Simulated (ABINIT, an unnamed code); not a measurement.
# A GW run on BAs (P6_3mc) in ABINIT, with inputs changed

Aim: change inputs of a GW run on BAs (P6_3mc) and see what moves.

Program: ABINIT 10.8.3. Level of theory: LDA and many-body steps on it, plane waves. Results are calculated unless marked as measured.

This is a report of a sequence of runs, with most program output left out.

**1. Starting point**

The structure is hexagonal, space group P6_3mc (No. 186). The conventional cell has a = 3.391 Å, b = 3.391 Å, c = 5.610 Å, α = 90.00°, β = 90.00°, γ = 120.00°. Nearest to B lie 4 As at 2.08 to 2.10 Å. As has 4 B at 2.08 to 2.10 Å nearest. Farther neighbours are not listed.

The cell and positions are those that the Materials Project relaxed with its own functionals (PBE, PBE+U or r2SCAN), kept fixed. This is not the form that BAs usually takes at ambient conditions.

**2. Screening, 3×3×2 mesh, 94 bands, screening to 141.5 eV**

This step: ABINIT 10.8.3; RPA screening on LDA, plane waves, norm-conserving pseudopotentials.

The RPA dielectric matrix is built and inverted for each q.

File run.abi:

```
acell 3*1.0 Angstrom
rprim 
  3.390934005812 -0.000000000003 0.000000000000
  -1.695467002904 2.936634991591 0.000000000000
  0.000000000000 0.000000000000 5.609546000000
ntypat 2
znucl 5 33
natom 4
typat 1 1 2 2
xred 
  0.333333333333 0.666666666667 0.374676000000
  0.666666666667 0.333333333333 0.874676000000
  0.333333333333 0.666666666667 0.000323000000
  0.666666666667 0.333333333333 0.500323000000
pp_dirpath "pseudos"
pseudos "B.upf, As.upf"
ecut 44
ngkpt 3 3 2
nshiftk 1
shiftk 0 0 0
kptopt 1
chksymbreak 0
istwfk *1
occopt 1
irdwfk 1
optdriver 3
nband 94
ecuteps 5.2
inclvkb 2
awtr 1
symchi 1
indata_prefix "in"
outdata_prefix "out"
tmpdata_prefix "tmp"
```

The run is started by

```sh
OMP_NUM_THREADS=1 mpirun -n 4 abinit run.abi > log
```

Run time: 18 s. Hardware: 4 MPI ranks of Arm Neoverse V2, shared host; peak memory 1 GiB.

This step gave:

```
ε∞ with local fields, on this mesh, along the program's q direction : 14.07
the same without local fields                                       : 15.64
plasma frequency                                                    : 35.83 eV
plane waves in the screening matrix                                 : 233
```

Local fields lower ε∞ by 10 %. On a Γ-centred mesh this coarse the value itself is usually too large, while a short band sum pulls it down.

**3. Base**

The self-energy is evaluated for the states that the input lists, and the levels follow from it, in one-shot runs by the linearised quasiparticle equation.

This step: G0W0 on LDA, plane waves, norm-conserving pseudopotentials.

Changes to run.abi since step 2:

```diff
@@ -25,8 +25,17 @@
 irdwfk 1
-optdriver 3
+optdriver 4
 nband 94
+gwcalctyp 0
+ecutsigx 44
+symsigma 1
+nkptgw 2
+kptgw 
+  0.0000000000 0.0000000000 0.0000000000
+  0.3333333333 0.3333333333 0.0000000000
+bdgw 
+  25 29
+  24 29
 ecuteps 5.2
-inclvkb 2
-awtr 1
-symchi 1
+irdscr 1
+ppmodel 1
 indata_prefix "in"
```

It took 6.9 s on 4 MPI ranks; peak memory 0.76 GiB; 27 s of CPU time.

This step gave:

| Item | Value |
| --- | --- |
| G0W0 gap on the points computed | 1.822 eV |
| starting gap on the mesh | 1.377 eV |
| k of the valence top | 0, 0, 0 |
| k of the conduction bottom | 0.3333, 0.3333, 0 |
| Z at the valence top | 0.806 |
| Z at the conduction bottom | 0.824 |
| least direct G0W0 gap on the computed points | 2.708 eV |

The gap on the mesh goes from 1.38 eV to 1.82 eV, a correction of +0.44 eV.

**4. Broadening of the poles**

Changes to run.abi since step 3:

```diff
@@ -40,2 +40,3 @@
 ppmodel 1
+zcut 1.0 eV
 indata_prefix "in"
```

Wall time 7 s (4 MPI ranks); peak memory 0.76 GiB; 27 s of CPU time.

Numbers from this step:

| Quantity | Value |
| --- | --- |
| G0W0 gap on the points computed | 1.822 eV |
| starting gap on the mesh | 1.377 eV |
| k of the valence top | 0, 0, 0 |
| k of the conduction bottom | 0.3333, 0.3333, 0 |
| Z at the valence top | 0.806 |
| Z at the conduction bottom | 0.824 |
| least direct G0W0 gap on the computed points | 2.708 eV |

Against G0W0 in ABINIT (3×3×2 mesh, 94 bands, screening to 141.5 eV, Godby-Needs plasmon pole), the gap moves by +0.000 eV.

**5. Side by side**

Times are wall times on 4 MPI ranks of Arm Neoverse V2, shared host, good to a factor of about two. A run's time includes the screening step that it read.

| run | mesh | bands | screening cutoff (eV) | DFT gap (eV) | gap on the mesh (eV) | direct (eV) | ε∞ used | time |
| --- | --- | --- | --- | --- | --- | --- | --- | --- |
| base | 3×3×2 | 94 | 141.5 | 1.377 | 1.822 | 2.708 | 14.07 | 25 s |
| broadening of the poles | 3×3×2 | 94 | 141.5 | 1.377 | 1.822 | 2.708 | 14.07 | 25 s |

**6. Outcome**

* base: 1.822 eV
* broadening of the poles: 1.822 eV
* known limits: not at the basis limit; no spin-orbit coupling; coarse k mesh

What this shows: Broadening of the poles: no change against base (keys changed: zcut). Bands and cutoff are finite, so the gap is not at the basis limit. The miss can reach some tenths of an eV and take either sign; the mesh is an error of its own. In the G0W0 runs levels were corrected at 2 k points alone, so a gap called «on the mesh» is the least over those, and an edge elsewhere would be missed. A denser mesh or path gives a starting gap of 1.10 eV: the GW mesh misses a band edge, so its gaps are not the fundamental one. The 3×3×2 mesh is coarse for this cell, which bears on the long-range parts of exchange and screening. The many-body steps are scalar-relativistic: spin-orbit coupling is not in them.

[Paths, hosts, dates, memory and timing lines, banners, echoed tables and standing remarks are left out of the program output.]

[Logs are printed without paths, hosts, clocks, repeated set-up lines and the standing remarks that a program may print on its own settings, such as how far it seeks lower states.]

[Runs of the session that timed out or met a known fault of the program may be left out.]

[Hosts, paths, dates, database ids (printed as entryN), source tags and the programs' standing remarks are cut or masked in the printed files.]

[G0W0 gaps are taken among the corrected bands and points alone; a level outside them can change the order at an edge.]

[Where the unnamed code stands beside ABINIT at settings called matched, ABINIT's density can come from a denser mesh and the files from another edition; pairs whose starting gaps differed by over 0.03 eV were left out, so agreement reads better than it is.]
